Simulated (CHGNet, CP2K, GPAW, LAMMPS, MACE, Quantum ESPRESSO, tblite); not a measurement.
# Site energies of N in place of P in glassy 67P2O5-33MgO (mol %) (80 atoms) across programs

At which of several sites of glassy 67P2O5-33MgO (mol %) (80 atoms) does N in place of P cost least, and do cheaper methods find the same site as plane waves?

Results are calculated, not measured.

## (1) The structure

The cell holds 80 atoms (20 P, 5 Mg and 55 O), with edges of 9.73, 9.73 and 9.73 Å. Recipe: 80 atoms (20 P, 5 Mg, 55 O) placed at random at 2.93 g/cm³, melted at 4000 K for 10 ps at fixed volume with the Morse and Coulomb pair potential with partial charges (Pedone, Malavasi, Menziani, Cormack and Segre, J. Phys. Chem. B 110, 11780 (2006)). Quenched from 4000 K to 300 K at 25 K/ps and fixed volume, held 5 ps. Then the atoms were relaxed with MACE MP-0b3 medium in the fixed cell.

## (2) The reference input

Quantum ESPRESSO 7.5: Kohn-Sham DFT, PBE, SSSP efficiency 1.3.0 pseudopotentials, plane waves. Its input, pw.in, for the unchanged cell:

```
&control
  calculation = 'scf'
  pseudo_dir = './pseudo'
  outdir = './tmp'
  disk_io = 'none'
  tprnfor = .true.
  tstress = .true.
/
&system
  ibrav = 0
  nat = 80
  ntyp = 3
  ecutwfc = 60
  ecutrho = 480
  nosym = .true.
  occupations = 'smearing'
  smearing = 'fd'
  degauss = 0.003675
/
&electrons
  conv_thr = 4.0e-07
  electron_maxstep = 100
  mixing_beta = 0.4
  mixing_mode = 'plain'
  diagonalization = 'david'
/
ATOMIC_SPECIES
P 30.974 P.upf
Mg 24.305 Mg.upf
O 15.999 O.upf
CELL_PARAMETERS angstrom
9.72560 0.00000 0.00000
0.00000 9.72560 0.00000
0.00000 0.00000 9.72560
ATOMIC_POSITIONS crystal
P 0.43397 0.92162 0.30982
P 0.81257 0.62994 0.61201
P 0.77735 0.06731 0.08218
P 0.98039 0.27449 0.80382
[... 74 atom lines left out ...]
O 0.17153 0.59661 0.65640
O 0.01641 0.25228 0.17107
K_POINTS gamma
```

```console
$ OMP_NUM_THREADS=1 mpirun -np 2 pw.x -in pw.in > output.txt
```

Run time: 4.2 min. Hardware: 2 MPI ranks of Arm Neoverse V1, shared host; peak memory 2.7 GiB; 8.4 min of CPU time.

It converged with an r.m.s. force component of 0.18 eV/Å and a pressure of 3.6 GPa.

## (3) Levels of theory

The levels share the cells and solve them as single points, though not every level runs every cell. CPU time is summed over a level's finished runs, on a host shared with the other runs, so it is rough; the force column is the median over cells of the r.m.s. difference of force components from the reference.

| level | basis or training data | k-points | runs finished | CPU time | peak memory (GiB) | force difference (meV/Å) |
| --- | --- | --- | --- | --- | --- | --- |
| QE, PBE | plane waves, SSSP efficiency, 60/480 Ry | Γ | 4 of 4 | 42 min | 2.7 | reference |
| CP2K double zeta, PBE | DZVP-MOLOPT-SR, GTH-PBE potentials, 1200 Ry | Γ | 3 of 3 | - | - | 232 |
| GPAW dzp, PBE | dzp orbitals, PAW, h 0.18 Å | Γ | 3 of 3 | - | - | 542 |
| tblite GFN1-xTB | tight binding with its own dispersion term | Γ | 3 of 3 | - | - | 603 |
| CHGNet 0.3.0 | trained on PBE(+U) plane-wave data | - | 4 of 4 | - | - | 236 |
| MACE MP-0b3 medium | trained on PBE(+U) plane-wave data | - | 4 of 4 | - | - | 245 |

The reference's own r.m.s. force component runs from 183 to 276 meV/Å over these cells. MACE MP-0b3 medium relaxed the atoms, so in the cells that it relaxed its own forces are small, and its entry isn't an independent test there.

## (4) The sites

Each changed cell was relaxed with MACE MP-0b3 medium before the single points. Neighbours are the site's nearest atoms before the change.

| site | nearest atoms | their mean distance (Å) | atoms within 6 Å | largest move on relaxing (Å) | longest force left in the reference (eV/Å) |
| --- | --- | --- | --- | --- | --- |
| P11 | O4 | 1.56 | 76 | 1.81 | 0.97 |
| P19 | O4 | 1.55 | 74 | 0.90 | 2.03 |
| P8 | O6 | 1.73 | 78 | 1.21 | 1.34 |

## (5) Site energies

All changed cells hold the same atoms, so within one level their energies compare with no chemical potential. Energies in eV, less that of P11, the reference's cheapest site; the last column is the largest deviation from the reference once each row's mean is taken off.

| level | P11 | P19 | P8 | cheapest | largest deviation |
| --- | --- | --- | --- | --- | --- |
| QE, PBE | 0.00 | 0.39 | 3.40 | P11 | - |
| CP2K double zeta, PBE | 0.00 | 0.52 | 2.99 | P11 | 0.32 |
| GPAW dzp, PBE | 0.00 | 0.55 | 3.19 | P11 | 0.20 |
| tblite GFN1-xTB | 0.00 | 0.12 | 6.48 | P11 | 2.14 |
| CHGNet 0.3.0 | 0.00 | 0.37 | 2.35 | P11 | 0.69 |
| MACE MP-0b3 medium | 0.00 | 0.19 | 1.93 | P11 | 0.92 |

## (6) Outcome

In the reference the cheapest site is P11 (O4) and the dearest P8 (O6), 3.4 eV higher. All 5 other levels pick the same cheapest site, and all give the whole order. GPAW dzp, PBE follows the reference most closely (0.20 eV at worst) and tblite GFN1-xTB least (2.14 eV).

The other programs at PBE deviate by 0.32 eV at most, the learned potentials by 0.69 to 0.92 eV. The reference's gap of 2.92 eV in the unchanged cell becomes 2.37 eV (P11), 0.73 eV (P19) and 0.08 eV (P8).

**Limits.** The geometries are those of MACE MP-0b3 medium; forces of up to 2.0 eV/Å remain in the reference, so relaxing in DFT would lower the energies, by amounts that can differ from site to site and can change the order. For MACE MP-0b3 medium alone these are relaxed energies. Defects interact with their periodic images. Atoms moved by over 1 Å in some relaxations, so part of the differences can come from the host's rearranging. Only 3 of the 20 P sites are compared. Learned potentials don't solve for electrons, so the charge or spin state of a defect can't be set in them. The quench rate of 25 K/ps is many orders above laboratory rates, so the cell is likely richer in defects and strain than a real sample. The reference samples only Γ, in a cell whose shortest periodic width is 10 Å. The reference isn't exact: its cutoffs and mesh weren't converged further here, and in our tests on small cells the SSSP efficiency potentials stood apart from two norm-conserving sets for C–F bonds most, for P–O and Y–O bonds less. Where levels are smeared, the DFT runs use Fermi–Dirac occupations at 580 K (0.05 eV), and energies are free energies.

[Logs are printed without paths, hosts, clocks, repeated set-up lines and the standing remarks that a program may print on its own settings, such as how far it seeks lower states.]

[Hosts, paths, dates, database ids (printed as entryN), source tags and the programs' standing remarks are cut or masked in the printed files.]
